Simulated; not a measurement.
# V_I in CaI2 (P-3m1), charge 0

How does the lattice of CaI2 (P-3m1) respond to V_I at charge 0, and which states lie at the filling edge? The model is a cell of 54 host atoms with 1 I taken out.

Calculated with an electronic-structure code; plane-wave PAW DFT, PBEsol and PBEsol with spin-orbit coupling; relaxation and single points of a defect supercell.

This is a report of a sequence of runs, with most program output left out.

## 1. Starting point

The cell holds 53 atoms: 18 Ca and 35 I. Its edges and angles: a = 13.280 Å, b = 13.280 Å, c = 14.289 Å, α = 90.0°, β = 90.0°, γ = 120.0°. It derives from CaI2 (space group P-3m1). Nearest the centre at fractional (0.556, 0.444, 0.376): Ca45 at 3.11 Å, Ca27 at 3.11 Å, Ca51 at 3.11 Å, I46 at 4.36 Å, I23 at 4.36 Å, I28 at 4.36 Å, I43 at 4.43 Å, I20 at 4.43 Å.

As a file:

```xyz
53
Lattice="13.2795 0.0000 0.0000 -6.6398 11.5004 0.0000 0.0000 0.0000 14.2886" Properties=species:S:1:pos:R:3 pbc="T T T"
Ca    0.0000    0.0000    0.0000
I     0.0000    2.5556    1.7655
I     2.2133    1.2778    5.3788
Ca    0.0000    0.0000    7.1443
I     0.0000    2.5556    8.9098
I     2.2133    1.2778   12.5231
Ca   -2.2133    3.8335    0.0000
I    -2.2133    6.3891    1.7655
I     0.0000    5.1113    5.3788
Ca   -2.2133    3.8335    7.1443
I    -2.2133    6.3891    8.9098
I     0.0000    5.1113   12.5231
Ca   -4.4265    7.6669    0.0000
I    -4.4265   10.2226    1.7655
I    -2.2133    8.9448    5.3788
Ca   -4.4265    7.6669    7.1443
I    -4.4265   10.2226    8.9098
I    -2.2133    8.9448   12.5231
Ca    4.4265    0.0000    0.0000
I     4.4265    2.5556    1.7655
I     6.6398    1.2778    5.3788
Ca    4.4265    0.0000    7.1443
I     4.4265    2.5556    8.9098
I     6.6398    1.2778   12.5231
Ca    2.2133    3.8335    0.0000
I     2.2133    6.3891    1.7655
Ca    2.2133    3.8335    7.1443
I     2.2133    6.3891    8.9098
I     4.4265    5.1113   12.5231
Ca    0.0000    7.6669    0.0000
I     0.0000   10.2226    1.7655
I     2.2133    8.9448    5.3788
Ca    0.0000    7.6669    7.1443
I     0.0000   10.2226    8.9098
I     2.2133    8.9448   12.5231
Ca    8.8530    0.0000    0.0000
I     8.8530    2.5556    1.7655
I    11.0663    1.2778    5.3788
Ca    8.8530    0.0000    7.1443
I     8.8530    2.5556    8.9098
I    11.0663    1.2778   12.5231
Ca    6.6398    3.8335    0.0000
I     6.6398    6.3891    1.7655
I     8.8530    5.1113    5.3788
Ca    6.6398    3.8335    7.1443
I     6.6398    6.3891    8.9098
I     8.8530    5.1113   12.5231
Ca    4.4265    7.6669    0.0000
I     4.4265   10.2226    1.7655
I     6.6398    8.9448    5.3788
Ca    4.4265    7.6669    7.1443
I     4.4265   10.2226    8.9098
I     6.6398    8.9448   12.5231
```

Known beforehand: the electronic dielectric constant, (3.92, 3.92, 3.49), and the static one, (6.75, 6.75, 4.08), from a response run on this crystal (DFPT, PBEsol) at that run's own cell.

The cell's shortest repeat is 13.3 Å.

The run is spin-polarised, with the moment locked to 1 μB.

## 2. Geometry, PBEsol

Random displacements of about 0.05 Å break the site symmetry at the start, so that the relaxation can reach a distorted minimum if there is one. Forces are taken at the zone centre alone. The electron count is odd, so at least one spin is unpaired; this run locks the moment at 1 μB.

Input file q0_M1.relax/input.yaml:

```yaml
crystal:
  lattice:
    - [4.42650972, 3.0e-08, 0.0]
    - [-2.21325488, 3.83346985, 0.0]
    - [0.0, 0.0, 7.14429217]
  atoms:
    - { symbol: Ca, position: [0.0, 0.0, 0.0] }
    - { symbol: I, position: [0.333333, 0.666667, 0.24712] }
    - { symbol: I, position: [0.666667, 0.333333, 0.75288] }
  supercell: [3, 3, 2]
  defects: [{ vacancy: 26 }]
basis:
  ecutwfc: 420
  xc_grid: 2
hamiltonian:
  xc: pbesol
  pseudopotentials: { kind: paw, paw: { folder: soft_1 }, xc_functional: pbe }
kpoints:
  mp_grid: { grid: [1, 1, 1] }
magnetization:
  spin_polarized: true
  initial_magnetization: 1
  spin_locking: { lock_magnetization: hard }
scf:
  occupations: { method: fixed }
  max_iter: 60
output:
  forces: true
  charged_corrections:
    epsilon: [3.92, 3.92, 3.49]
    static_epsilon: [6.75, 6.75, 4.08]
    defect_position: [0.555556, 0.444444, 0.37644]
relax:
  f_tol: 0.02
  max_steps: 60
  random_displacement: { amplitude: 0.05, seed: 8526 }
checkpoint:
  write: "../q0_M1.relax.run"
  compress: false
  write_wavefunctions: true
  write_every: 100000
```

The run is started by

```
$ dft run input.yaml --threads 5 --pin off --max-ram 65945MiB --backend cuda --events-out ev --progress --plain --runs-dir out
```

Run time: 11 s. Hardware: 1 × NVIDIA H100 80GB HBM3 with 5 threads of AMD EPYC 7R13 (Zen 3), shared host; peak memory 2.2 GiB.

Step by step:

| step | energy less that of the first step (eV) | largest force component (eV/Å) |
| --- | --- | --- |
| 1 | 0.0000 | 0.3374 |
| 2 | -0.2088 | 0.0977 |
| 3 | -0.2387 | 0.0132 |
| 4 | -0.2387 | 0.0132 |

The atoms that moved most (Å, from the sites as typed, ahead of the random displacement, the mean shift of all atoms taken out):

| atom | dx | dy | dz | length |
| --- | --- | --- | --- | --- |
| Ca45 | -0.076 | 0.049 | 0.030 | 0.096 |
| Ca27 | 0.079 | 0.048 | 0.022 | 0.095 |
| Ca51 | 0.000 | -0.084 | 0.019 | 0.086 |
| I5 | 0.021 | 0.012 | -0.060 | 0.064 |
| I52 | 0.004 | -0.020 | -0.055 | 0.059 |
| I3 | 0.034 | 0.047 | 0.002 | 0.058 |
| I44 | -0.055 | 0.009 | 0.011 | 0.057 |
| I21 | -0.030 | 0.046 | 0.013 | 0.056 |

The largest force component ends at 0.0132 eV/Å, within the tolerance of 0.02 eV/Å. The energy fell by 0.24 eV, counted from the randomly displaced start.

The atoms nearest to the centre after the run:

| atom | distance (Å) |
| --- | --- |
| Ca27 | 3.039 |
| Ca51 | 3.049 |
| Ca45 | 3.050 |
| I3 | 4.366 |
| I9 | 4.372 |
| I21 | 4.373 |
| I44 | 4.374 |
| I50 | 4.378 |
| I32 | 4.380 |
| I28 | 4.404 |
| I23 | 4.406 |
| I46 | 4.413 |
| I26 | 4.421 |
| I43 | 4.423 |
| I20 | 4.426 |

## 3. Levels and charges at this geometry

The energy is taken again at one point at (¼, ¼, ¼), on the same structure. This run also reports how far each state near the gap is spread, and the spin density at the nuclei.

The sampling is now one point at (¼, ¼, ¼).

Input file q0_M1.semi/input.yaml:

```yaml
crystal:
  checkpoint: "../q0_M1.relax.run"
  host: checkpoint
basis:
  ecutwfc: 420
  xc_grid: 2
hamiltonian:
  xc: pbesol
  pseudopotentials: { kind: paw, paw: { folder: soft_1 }, xc_functional: pbe }
kpoints:
  mp_grid: { grid: [1, 1, 1], shift: [0.25, 0.25, 0.25] }
magnetization:
  spin_polarized: true
  initial_magnetization: 1
  spin_locking: { lock_magnetization: hard }
scf:
  occupations: { method: fixed }
  max_iter: 60
output:
  forces: true
  charged_corrections:
    epsilon: [3.92, 3.92, 3.49]
    static_epsilon: [6.75, 6.75, 4.08]
    defect_position: [0.555556, 0.444444, 0.37644]
  eigenvalues: true
  eigenstates: { localisation: true }
  populations: true
  efg: {}
  write_density: true
  write_potential: true
  volumetric_format: npy
checkpoint:
  read: "../q0_M1.relax.run"
  write: "../q0_M1.semi.run"
  compress: false
  write_wavefunctions: false
  write_every: 100000
```

Run time: 15 s. Hardware: 1 × NVIDIA H100 80GB HBM3 with 5 threads; peak memory 2.1 GiB; 52 s of CPU time.

Under PBEsol at one point at (¼, ¼, ¼) the largest force component on this structure is 0.06 eV/Å.

From eigenstates.tsv, first k-point; energies on the run's zero. The participation number counts the atoms that a state is spread over, of 53; bands count from 0.

| spin | band | energy (eV) | occupation | participation | largest share on | share |
| --- | --- | --- | --- | --- | --- | --- |
| down | 381 | 3.406 | 1.00 | 36.0 | I6 | 0.05 |
| down | 382 | 3.483 | 1.00 | 32.1 | I17 | 0.05 |
| down | 383 | 3.541 | 1.00 | 30.2 | I29 | 0.07 |
| down | 384 | 3.557 | 1.00 | 35.9 | I50 | 0.04 |
| down | 385 | 3.608 | 1.00 | 34.6 | I34 | 0.05 |
| down | 386 | 3.687 | 1.00 | 37.2 | I38 | 0.04 |
| down | 387 | 7.519 | 0.00 | 13.9 | Ca27 | 0.15 |
| down | 388 | 7.544 | 0.00 | 32.0 | Ca48 | 0.05 |
| down | 389 | 7.554 | 0.00 | 31.4 | Ca51 | 0.06 |
| down | 390 | 7.604 | 0.00 | 24.4 | Ca51 | 0.07 |
| down | 391 | 7.624 | 0.00 | 27.4 | Ca27 | 0.07 |
| up | 382 | 3.480 | 1.00 | 31.5 | I17 | 0.05 |
| up | 383 | 3.539 | 1.00 | 29.5 | I29 | 0.07 |
| up | 384 | 3.555 | 1.00 | 35.8 | I50 | 0.04 |
| up | 385 | 3.606 | 1.00 | 34.2 | I34 | 0.05 |
| up | 386 | 3.685 | 1.00 | 37.0 | I38 | 0.04 |
| up | 387 | 6.490 | 1.00 | 4.8 | Ca27 | 0.26 |
| up | 388 | 7.513 | 0.00 | 32.8 | Ca51 | 0.06 |
| up | 389 | 7.543 | 0.00 | 33.2 | Ca25 | 0.05 |
| up | 390 | 7.568 | 0.00 | 34.9 | Ca19 | 0.05 |
| up | 391 | 7.596 | 0.00 | 32.9 | Ca45 | 0.05 |
| up | 392 | 7.803 | 0.00 | 15.7 | Ca4 | 0.14 |

Under PBEsol at one point at (¼, ¼, ¼), the highest filled state is spin up, spread over 5 of 53 atoms, and the lowest empty one, 1.02 eV above it, is spin up, spread over 33 of 53 atoms.

Valence electrons by atom (Löwdin), nearest atoms first, with the excess over far atoms of the same element, which can also hold differences between inequivalent host sites (the log counts sites from 0):

| atom | distance from the centre (Å) | electrons | excess |
| --- | --- | --- | --- |
| Ca27 | 3.04 | 8.558 | 0.078 |
| Ca51 | 3.05 | 8.559 | 0.078 |
| Ca45 | 3.05 | 8.564 | 0.084 |
| I3 | 4.37 | 17.605 | 0.008 |
| I9 | 4.37 | 17.604 | 0.007 |
| I21 | 4.37 | 17.604 | 0.007 |
| I44 | 4.37 | 17.604 | 0.007 |
| I50 | 4.38 | 17.605 | 0.008 |

The largest moments in the atoms' spheres: Ca45 0.07, Ca27 0.07, Ca51 0.07, I46 0.01, I23 0.01, I28 0.01 μB.

Contact couplings A = (2/3) μ0 ge μB gN μN ρs / (2S h), for each element's most abundant magnetic isotope:

| atom | isotope | distance from the centre (Å) | contact spin density (e/Å³) | A (MHz) |
| --- | --- | --- | --- | --- |
| I46 | 127I | 4.41 | 0.419 | 55.9 |
| I23 | 127I | 4.41 | 0.418 | 55.8 |
| I28 | 127I | 4.40 | 0.403 | 53.8 |
| Ca45 | 43Ca | 3.05 | 0.872 | -38.9 |
| Ca27 | 43Ca | 3.04 | 0.838 | -37.4 |
| Ca51 | 43Ca | 3.05 | 0.837 | -37.3 |
| I32 | 127I | 4.38 | 0.161 | 21.5 |
| I9 | 127I | 4.37 | 0.155 | 20.7 |
| I44 | 127I | 4.37 | 0.155 | 20.7 |
| I21 | 127I | 4.37 | 0.155 | 20.7 |

Spin density in the ab plane at fractional z = 0.376, through the centre, with atoms of I within 0.45 Å of it.

Values in units of 1e-2 e/Å³, 13 rows by 16 columns, each cell a mean:
```
0.0 0.0 0.0 0.0 0.0 0.0 0.0 0.0 0.0 0.0 0.0 0.0 0.0 0.0 0.0 0.0
0.0 0.0 0.0 0.0 0.0 0.0 0.0 0.0 0.0 0.0 0.0 0.0 0.0 0.0 0.0 0.0
0.0 0.0 0.0 0.0 0.0 0.0 0.0 0.0 0.0 0.0 0.0 0.0 0.0 0.0 0.0 0.0
0.0 0.0 0.0 0.0 0.0 0.0 0.0 0.0 0.0 0.0 0.0 0.0 0.0 0.1 0.0 0.0
0.0 0.0 0.0 0.0 0.0 0.0 0.0 0.0 0.1 0.2 0.2 0.2 0.1 0.0 0.0 0.0
0.0 0.0 0.0 0.0 0.0 0.0 0.0 0.2 0.6 1.0 0.9 0.5 0.2 0.0 0.0 0.0
0.0 0.0 0.0 0.0 0.0 0.0 0.2 0.8 1.4 1.6 1.3 0.6 0.1 0.0 0.0 0.0
0.0 0.0 0.0 0.0 0.0 0.1 0.6 1.3 1.7 1.6 1.0 0.3 0.0 0.0 0.0 0.0
0.0 0.0 0.0 0.0 0.0 0.1 0.6 1.0 1.1 0.8 0.3 0.0 0.0 0.0 0.0 0.0
0.0 0.0 0.0 0.0 0.0 0.1 0.3 0.4 0.3 0.1 0.0 0.0 0.0 0.0 0.0 0.0
0.0 0.0 0.0 0.0 0.1 0.0 0.0 0.0 0.0 0.0 0.0 0.0 0.0 0.0 0.0 0.0
0.0 0.0 0.0 0.0 0.0 0.0 0.0 0.0 0.0 0.0 0.0 0.0 0.0 0.0 0.0 0.0
0.0 0.0 0.0 0.0 0.0 0.0 0.0 0.0 0.0 0.0 0.0 0.0 0.0 0.0 0.0 0.0
```
Columns run along a (13.3 Å), rows up along b (13.3 Å). Atoms in or near the plane, at fractional coordinates: I at (0.23, 0.12), I at (0.23, 0.45), I at (0.22, 0.78), I at (0.56, 0.12), I at (0.56, 0.77), I at (0.89, 0.11), I at (0.89, 0.45), I at (0.89, 0.77).

Electrostatic potential energy in the ab plane at fractional z = 0.376, through the centre, with atoms of I within 0.45 Å of it. With pseudopotentials it is smooth inside the atoms' cores, unlike the true potential.

Ten even steps from '0' (-32 eV) to '9' (10 eV), each cell a mean:
```
9999999999999999999999999999999999999
9999999999999999999999999999999999999
9999999998889999999998889999999998888
9999998631158999999742147999999852137
9999983144038999995124117999997124206
9999840573179999960385058999971176138
9999830013799999850012689999861011589
9999876689999999986578999999986568999
9999999999999999999999999999999999999
9999999999999999999999999999999999999
9999999998889999999999999999999998888
9999999631148999999999999999999741126
9999984145028999999999999999996135206
9999850473069999999999999999971275148
9999840013799999999999999999861002689
9999986689999999999999999999987678999
9999999999999999999999999999999999999
9999999999999999999999999999999999999
9999999998788999999998788999999998888
8999998620037999999631027999999842016
9999983155028999984146117999997125305
9999850473169999960373169999972176138
9999850013799999851013799999971001589
9999987789999999987789999999987678999
```
Columns run along a (13.3 Å; values clipped at the 3rd and 97th percentile), rows up along b (13.3 Å). Atoms in or near the plane, at fractional coordinates: I at (0.23, 0.12), I at (0.23, 0.45), I at (0.22, 0.78), I at (0.56, 0.12), I at (0.56, 0.77), I at (0.89, 0.11), I at (0.89, 0.45), I at (0.89, 0.77).

Valence density in the ab plane at fractional z = 0.376, through the centre, with atoms of I within 0.45 Å of it. It is the smooth field of the valence electrons, not physical close to the nuclei.

Ten steps, logarithmic in the rise over the least value, from '0' (0 e/Å³) to '9' (13 e/Å³), each cell a mean:
```
0000011000000000011000000000011100000
0000000000110000000000000000000000000
1000000112221100000012222100000012222
1000002345532100001245542100001235543
1000124799742100013689853100013589853
1001237998531000136999732100135899742
0001246764210001235775321001235776421
0001223321100001223332100001123332100
0000111100000000111110000000011110000
0000000000110000000000000000000000011
1000000112222100000000000000000012222
1000001346532100000000000000001245543
1000124799742100000000000000013689853
1000236999631000000000000000135899742
0001235764310000000000000001234675321
0001223321100000000000000001123322100
0000111100000000000000000000011100000
0000000000111000000000111000000000011
1000000112222100000112222100000012222
2100002356542100001346543100001235543
1000124799742100124799853100013589863
1001236998531000136999632000124899742
0001235664210001235664310000234676321
0001123321100001123321100000123332100
```
Columns run along a (13.3 Å), rows up along b (13.3 Å). Atoms in or near the plane, at fractional coordinates: I at (0.23, 0.12), I at (0.23, 0.45), I at (0.22, 0.78), I at (0.56, 0.12), I at (0.56, 0.77), I at (0.89, 0.11), I at (0.89, 0.45), I at (0.89, 0.77).

(Part 1 of 2 ends here.)

[Logs are printed without paths, hosts, clocks, repeated set-up lines and the standing remarks that a program may print on its own settings, such as how far it seeks lower states.]

[Hosts, paths, dates, database ids (printed as entryN), source tags and the programs' standing remarks are cut or masked in the printed files.]

[A defect's name tells the site on which it was built; relaxed atoms can leave that site.]

[For some hosts the program warned that the k-mesh of the response run may be too coarse for force constants and the static dielectric constant; such warnings are not shown here.]
